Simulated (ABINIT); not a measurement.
Related calculations, starting from In2S3 (R-3c).

```xyz
10
Lattice="3.2805 1.8940 5.8567 -3.2805 1.8940 5.8567 0.0000 -3.7880 5.8567" Properties=species:S:1:pos:R:3 pbc="T T T"
In    0.0000    0.0000    6.2374
In    0.0000    0.0000    2.5477
In    0.0000    0.0000   11.3327
In    0.0000    0.0000   15.0224
S    -1.2466    1.8940   10.2492
S    -1.0170   -2.0266   10.2492
S     2.2635    0.1326   10.2492
S     1.2466   -1.8940    7.3208
S     1.0170    2.0266    7.3208
S    -2.2635   -0.1326    7.3208
```

The cell and positions come from the Crystallography Open Database and are kept as given unless a step says otherwise.

G0W0 on PBEsol (2×2×2 mesh, Godby-Needs plasmon pole), bands and screening cutoff raised together. Program: ABINIT 10.8.3.

| run | 1000 / bands | G0W0 gap (eV) |
| --- | --- | --- |
| 507 bands, screening to 149.7 eV | 1.972 | 1.538 |
| 368 bands, screening to 116.7 eV | 2.717 | 1.556 |
| 268 bands, screening to 89.8 eV | 3.731 | 1.588 |
| 195 bands, screening to 67.5 eV | 5.128 | 1.623 |
| 115 bands, screening to 37.6 eV | 8.696 | 1.666 |

Q: Fit the values against 1000 / bands by a straight line and predict the withheld run, 148 bands, screening to 50.9 eV (1000 / bands = 6.757). How good is the prediction?

Least squares: the means are x = 4.449 and y = 1.594 eV; Σ(x − x̄)(y − ȳ) = 0.5343 and Σ(x − x̄)² = 28.14, so the slope is 0.01898.

G0W0: 1.510 +0.01898 x eV, with an r.m.s. residual of 0.010 eV. It predicts 1.638 eV; the run gave 1.655 eV, a miss of +0.017 eV, 13 % of the range of the series. The form holds roughly.

With all rows in place the slope between neighbours lies between +0.005673 and +0.03156, so the series is no line and its intercept is not to be trusted; the two rows nearest to it give 1.490 eV.

Limits: not at the basis limit; mesh may overstate the screening; no spin-orbit coupling; coarse k mesh.

Measured cost of this study's runs, whether or not they are used above (ABINIT, PBEsol, In2S3, 10 atoms, cutoff 33 Ha), all on 4 MPI ranks of Arm Neoverse V2, shared host:

| run | k-mesh | bands | screening cutoff | frequencies | wall time |
| --- | --- | --- | --- | --- | --- |
| SCF | 4×4×4 | – | – | – | 3.9 min |
| states at fixed density | 2×2×2 | 557 | – | – | 9.4 min |
| screening | 2×2×2 | 115 | 1.4 Ha | plasmon pole | 80 s |
| G0W0 self-energy | 2×2×2 | 115 | 1.4 Ha | plasmon pole | 14 s |
| screening | 2×2×2 | 148 | 1.9 Ha | plasmon pole | 2.1 min |
| G0W0 self-energy | 2×2×2 | 148 | 1.9 Ha | plasmon pole | 18 s |
| screening | 2×2×2 | 195 | 2.5 Ha | plasmon pole | 3.3 min |
| G0W0 self-energy | 2×2×2 | 195 | 2.5 Ha | plasmon pole | 27 s |
| screening | 2×2×2 | 268 | 3.3 Ha | plasmon pole | 5.2 min |
| G0W0 self-energy | 2×2×2 | 268 | 3.3 Ha | plasmon pole | 54 s |
| screening | 2×2×2 | 368 | 4.3 Ha | plasmon pole | 8.2 min |
| G0W0 self-energy | 2×2×2 | 368 | 4.3 Ha | plasmon pole | 2.3 min |
| screening | 2×2×2 | 507 | 5.5 Ha | plasmon pole | 14 min |
| G0W0 self-energy | 2×2×2 | 507 | 5.5 Ha | plasmon pole | 6.1 min |

Each time is that of one step. Some steps read the files of earlier runs, which need not all be listed here.

[Paths, hosts, dates, memory and timing lines, banners, echoed tables and standing remarks are left out of the program output.]

[Logs are printed without paths, hosts, clocks, repeated set-up lines and the standing remarks that a program may print on its own settings, such as how far it seeks lower states.]

[Runs of the session that timed out or met a known fault of the program may be left out.]

[Hosts, paths, dates, database ids (printed as entryN), source tags and the programs' standing remarks are cut or masked in the printed files.]

[G0W0 gaps are taken among the corrected bands and points alone; a level outside them can change the order at an edge.]

[Where the unnamed code stands beside ABINIT at settings called matched, ABINIT's density can come from a denser mesh and the files from another edition; pairs whose starting gaps differed by over 0.03 eV were left out, so agreement reads better than it is.]
